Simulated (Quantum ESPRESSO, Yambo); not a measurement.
# What self-consistency adds to GW gaps

How far do iterated schemes move the gap beyond G0W0, and is the step the same for all crystals?

Gaps and energies not marked as measured are computed: Yambo 5.3.0, plane waves, norm-conserving files.

The database entry behind the starting cell differs from later determinations by our own check (about 0.1 % long), so it need not match the best structure at ambient conditions.

## (1) Method

Loops that did not settle are left out of this table. Each loop was run until the gap settled to 0.01 to 0.02 eV. evGW0 updates the levels in G alone, evGW those in G and W, QSGW levels and orbitals. Where a scheme ran at other bands or cutoff, its change from its own G0W0 step is added to the G0W0 column.

One of the inputs, for CdSe (F-43m):

```
HF_and_locXC
gw0
dyson
ppa
em1d
rim_cut
RandQpts= 1000000
RandGvec= 1 RL
EXXRLvcs= 104 Ry
VXCRLvcs= 416 Ry
Chimod= "HARTREE"
% BndsRnXp
 1 | 107 |
%
NGsBlkXp= 11 Ry
% LongDrXp
 1 | 1 | 1 |
%
% GbndRnge
 1 | 107 |
%
DysSolver= "n"
ExtendOut
PPAPntXp= 27.21138 eV
% QPkrange
 1 | 8 | 14 | 26 |
%
```

## (2) The crystals

```csv
crystal,space group,atoms,Å³/atom,start,mesh,bands,screening cutoff (eV)
CdSe (F-43m),F-43m,2,28.9,PBE,4×4×4,107,149.7
Si3N4 (Fd-3m),Fd-3m,14,8.4,PBE,4×4×4,206,122.5
MgO (Periclase),Fm-3m,2,9.4,PBE,4×4×4,86,210.9
SrCl2 (Fm-3m),Fm-3m,3,28.3,PBE,4×4×4,101,95.2
WS2 (Tungstenite),P6_3/mmc,6,18.2,PBE,6×6×2,101,74.8
Mg2Si (Fm-3m),Fm-3m,3,21.3,PBE,4×4×4,106,122.5
```

## (3) Gaps on the mesh

In eV.

| crystal | start | G0W0 | evGW0 | evGW |
| --- | --- | --- | --- | --- |
| CdSe (F-43m) | 0.55 | 1.14 | 1.22 | 1.39 |
| Si3N4 (Fd-3m) | 3.40 | 4.36 | 4.52 | 4.90 |
| MgO (Periclase) | 4.73 | 6.96 | 7.24 | 7.97 |
| SrCl2 (Fm-3m) | 5.34 | 7.47 | 7.74 | 8.55 |
| WS2 (Tungstenite) | 1.05 | 1.40 | 1.46 | 1.60 |
| Mg2Si (Fm-3m) | 0.20 | 0.61 | 0.65 | 0.72 |

## (4) Differences

| treatment | crystals | mean change from G0W0 (eV) | least | most | mean change (% of the gap) |
| --- | --- | --- | --- | --- | --- |
| evGW0 | 6 | +0.15 | +0.04 | +0.28 | +5 |
| evGW | 6 | +0.53 | +0.11 | +1.07 | +16 |

## (5) Results

| Item | Value |
| --- | --- |
| crystals | 6 |
| nearest to G0W0 | evGW0, +0.15 eV on average |
| farthest from G0W0 | evGW, +0.53 eV on average |

Against G0W0 the mean changes are +0.15 eV (evGW0) and +0.53 eV (evGW). Updating W usually weakens the screening, since the gap it sees is wider. Relative to its gap, CdSe (F-43m) responds most to evGW: +0.26 eV on 1.14 eV. For evGW0 the change grows with the gap (correlation 0.99). For evGW the change grows with the gap (correlation 0.99). Vertex terms are left out. For CdSe, SrCl2 and WS2: the many-body steps are scalar-relativistic: spin-orbit coupling is not in them.

Wall times in the study that this comes from, which may hold more runs than are used here (PBE), on shared hosts:

| program | run | formula | atoms | k-mesh | cutoff | bands | hardware | runs | wall time |
| --- | --- | --- | --- | --- | --- | --- | --- | --- | --- |
| Quantum ESPRESSO's pw.x | SCF | Mg2Si | 3 | 6×6×6 | 76 Ry | – | 8 MPI ranks of Arm Neoverse V2 | 1 | 3.4 s |
| Quantum ESPRESSO's pw.x | bands at fixed density | Mg2Si | 3 | – | 76 Ry | – | 8 MPI ranks of Arm Neoverse V2 | 1 | 3 s |
| Quantum ESPRESSO's pw.x | states at fixed density | Mg2Si | 3 | 4×4×4 | 76 Ry | 106 | 8 MPI ranks of Arm Neoverse V2 | 1 | 4 s |
| Quantum ESPRESSO's pw.x | SCF | WS2 | 6 | 6×6×2 | 62 Ry to 74 Ry | – | 8 MPI ranks of AMD EPYC 7R43 (Zen 3) | 2 | 20 to 21 s each |
| Quantum ESPRESSO's pw.x | bands at fixed density | WS2 | 6 | – | 62 Ry | – | 8 MPI ranks of AMD EPYC 7R43 (Zen 3) | 1 | 24 s |
| Quantum ESPRESSO's pw.x | states at fixed density | WS2 | 6 | 6×6×2 | 62 Ry | 101 | 8 MPI ranks of AMD EPYC 7R43 (Zen 3) | 1 | 16 s |
| Quantum ESPRESSO's pw.x | SCF | SrCl2; MgO; CdSe | 2 to 3 | 6×6×6 to 8×8×8 | 56 Ry to 104 Ry | – | 4 MPI ranks of Arm Neoverse V1 | 3 | 2.2 to 19 s each |
| Quantum ESPRESSO's pw.x | bands at fixed density | SrCl2; MgO; CdSe | 2 to 3 | – | 56 Ry to 104 Ry | – | 4 MPI ranks of Arm Neoverse V1 | 3 | 1.4 to 13 s each |
| Quantum ESPRESSO's pw.x | states at fixed density | SrCl2; MgO; CdSe | 2 to 3 | 4×4×4 | 56 Ry to 104 Ry | 86 to 107 | 4 MPI ranks of Arm Neoverse V1 | 3 | 2 to 17 s each |
| Quantum ESPRESSO's pw.x | SCF | Si3N4 | 14 | 4×4×4 | 72 Ry | – | 16 MPI ranks of Arm Neoverse V2 | 1 | 9.2 s |
| Quantum ESPRESSO's pw.x | bands at fixed density | Si3N4 | 14 | – | 72 Ry | – | 16 MPI ranks of Arm Neoverse V2 | 1 | 14 s |
| Quantum ESPRESSO's pw.x | states at fixed density | Si3N4 | 14 | 4×4×4 | 72 Ry | 206 | 16 MPI ranks of Arm Neoverse V2 | 1 | 17 s |

Each time is that of one step. Some steps read the files of earlier runs, which need not all be listed here.

[Logs are printed without paths, hosts, clocks, repeated set-up lines and the standing remarks that a program may print on its own settings, such as how far it seeks lower states.]

[Left out beforehand: crystals with runaway screening, known faults of the files or negative or very small gaps, and measured values struck by readers.]

[Hosts, paths, dates, database ids (printed as entryN), source tags and the programs' standing remarks are cut or masked in the printed files.]

[This study's Quantum ESPRESSO runs used version 7.5.]
